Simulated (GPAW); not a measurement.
# Bands by layer and vacuum level of the (100) face of fcc Al (8-atom slab), part 3 of 3

Wanted: the bands by layer, the work function or ionisation potential, and valence spectra of the (100) face of fcc Al (8-atom slab).

What experiments report for this system:
- Work function, clean Al(100): 4.41 eV (quoted literature experimental value). Quoted in “Microstructure, Corrosion and Mechanical Properties of TiC Particles/Al-5Mg Composite Fillers for Tungsten Arc Welding of 5083 Aluminum Alloy”, 2019, pmc:6766326.
- Band energy, surface-state band bottom at Gamma-bar, energy below Fermi level: 2.76 eV (angle-resolved UPS (He I); sputtered and annealed clean single-crystal surface; Band bottom from a parabolic fit to the photoemission dispersion; Table II credits the experimental values to ref. 10). Quoted in “Theoretical analysis of the electronic structure of the stable and metastable c(2x2) phases of Na on Al(001): Comparison with angle-resolved ultra-violet photoemission spectra”, 1998, arxiv:cond-mat/9808012.

GPAW 26.7.0; DFT, PBEsol, PAW datasets of GPAW, plane waves, scalar-relativistic.

So far, work function, upper face (eV): step 2 (relaxation) 4.30.

### 3. Bands by layer (continued)

The DOS has structure finer than the step of the table below, so its rows give means over 0.25 eV, whole bins alone (the curve runs from -12.2 to 0.8 eV). Peaks (eV: height): -4.400: 3.36, -3.300: 3.91, -2.000: 3.79, -1.500: 3.69, -0.900: 3.63, -0.200: 4.39, 0.500: 4.05.

The DOS by E, zero at the Fermi level; means over each step:

E (eV), DOS (states/eV/cell) and a bar:
```
   -11.50       0.00 
   -11.25       0.00 
   -11.00       0.11 #
   -10.75       0.32 ###
   -10.50       0.57 ####
   -10.25       0.66 #####
   -10.00       0.82 ######
    -9.75       0.96 ########
    -9.50       1.09 #########
    -9.25       1.07 ########
    -9.00       1.31 ##########
    -8.75       1.42 ###########
    -8.50       1.32 ##########
    -8.25       1.67 #############
    -8.00       1.31 ##########
    -7.75       1.60 #############
    -7.50       2.08 ################
    -7.25       1.80 ##############
    -7.00       1.55 ############
    -6.75       1.92 ###############
    -6.50       2.08 ################
    -6.25       2.37 ###################
    -6.00       1.97 ###############
    -5.75       2.21 #################
    -5.50       2.14 #################
    -5.25       2.33 ##################
    -5.00       2.40 ###################
    -4.75       2.41 ###################
    -4.50       2.85 ######################
    -4.25       2.77 ######################
    -4.00       2.18 #################
    -3.75       2.14 #################
    -3.50       3.08 ########################
    -3.25       3.41 ###########################
    -3.00       2.86 ######################
    -2.75       2.78 ######################
    -2.50       2.98 #######################
    -2.25       3.04 ########################
    -2.00       3.69 #############################
    -1.75       3.15 #########################
    -1.50       3.43 ###########################
    -1.25       2.95 #######################
    -1.00       3.12 ########################
    -0.75       3.51 ############################
    -0.50       2.90 #######################
    -0.25       3.78 ##############################
     0.00       3.40 ###########################
     0.25       3.03 ########################
     0.50       3.82 ##############################
```

Electrostatic potential energy averaged over the atom's compensation charge by atom:

```
atom  electrostatic potential energy averaged over the atom's compensation charge (eV)
 Al1                                                                             -62.9
 Al2                                                                             -62.9
 Al3                                                                             -62.8
 Al4                                                                             -62.8
 Al5                                                                             -62.8
 Al6                                                                             -62.8
 Al7                                                                             -62.9
 Al8                                                                             -62.9
```

States with weight above 0.08 nearest the zero at M of the zone, within the window kept, -8.0 to 1.1 eV (levels that the program groups as degenerate share a row):

```
E (eV)  weight, total  weight, top  weight, middle
 -2.76           2.00         0.19            1.34
 -2.38           2.00         0.55            0.48
 -1.81           2.00         0.66            0.60
 -1.46           2.00         0.20            1.33
 -1.06           2.00         0.55            0.48
 -1.04           2.00         0.51            0.85
 -0.48           2.00         0.59            0.71
  0.05           2.00         0.48            0.62
  0.42           2.00         0.60            0.72
```

States with weight above 0.08 nearest the zero at Γ of the zone, within the window kept, -8.0 to 1.1 eV (levels that the program groups as degenerate share a row):

```
E (eV)  weight, total  weight, top  weight, middle
 -7.91           1.00         0.24            0.31
 -6.62           1.00         0.29            0.31
 -5.13           1.00         0.28            0.42
 -3.38           1.00         0.33            0.21
 -2.29           1.00         0.32            0.25
  0.08           1.00         0.27            0.40
```

States with weight above 0.08 nearest the zero at X of the zone, within the window kept, -8.0 to 1.1 eV (levels that the program groups as degenerate share a row):

```
E (eV)  weight, total  weight, top  weight, middle
 -6.50           2.00         0.19            1.33
 -6.09           2.00         0.55            0.48
 -5.49           2.00         0.65            0.61
 -4.67           2.00         0.52            0.85
 -3.55           2.00         0.49            0.60
 -2.29           2.00         0.58            0.62
 -0.83           2.00         0.54            0.84
  0.87           2.00         0.66            0.41
```

The largest force component on a free atom is 0.125 eV/Å, so the geometry isn't quite at rest for these settings.

### 4. Results

| Property | Result |
| --- | --- |
| work function | 4.31 eV |

The Fermi level of the (100) face of fcc Al (8-atom slab) lies 4.31 eV below the vacuum. No level with weight over 0.3 between −3.0 and 1.1 eV at the labelled points has over 36 % of its weight in the top region and under 6 % in the middle, the test used here for a surface state; levels near these limits can still be surface states of a thicker slab. Against experiment, the work function is 4.31 eV here and 4.41 eV measured (quoted in “Microstructure, Corrosion and Mechanical Properties of TiC Particles/Al-5Mg Composite Fillers for Tungsten Arc Welding of 5083 Aluminum Alloy”, 2019, pmc:6766326), 0.10 eV lower in the calculation. Small or evenly spaced maxima in the DOS and spectra can be ripples of the k-mesh or the slab's few quantum-well levels.

Measured cost of the runs behind these results (GPAW, PBEsol, Al, 8 atoms, cutoff 420 eV), all on 2 MPI ranks of Intel Xeon at 2.80GHz (Skylake/Cascade Lake), shared host:

| run | k-mesh | wall time |
| --- | --- | --- |
| relaxation | 10×10×1 | 78 s |
| SCF and bands | 14×14×1 | 94 s |

[Logs are printed without paths, hosts, clocks, repeated set-up lines and the standing remarks that a program may print on its own settings, such as how far it seeks lower states.]

[Hosts, paths, dates, database ids (printed as entryN), source tags and the programs' standing remarks are cut or masked in the printed files.]

[Maps of the electrostatic potential energy from the unnamed code leave out the sawtooth potential of an applied field or a dipole correction, so their vacuum need not be flat; work functions include it.]
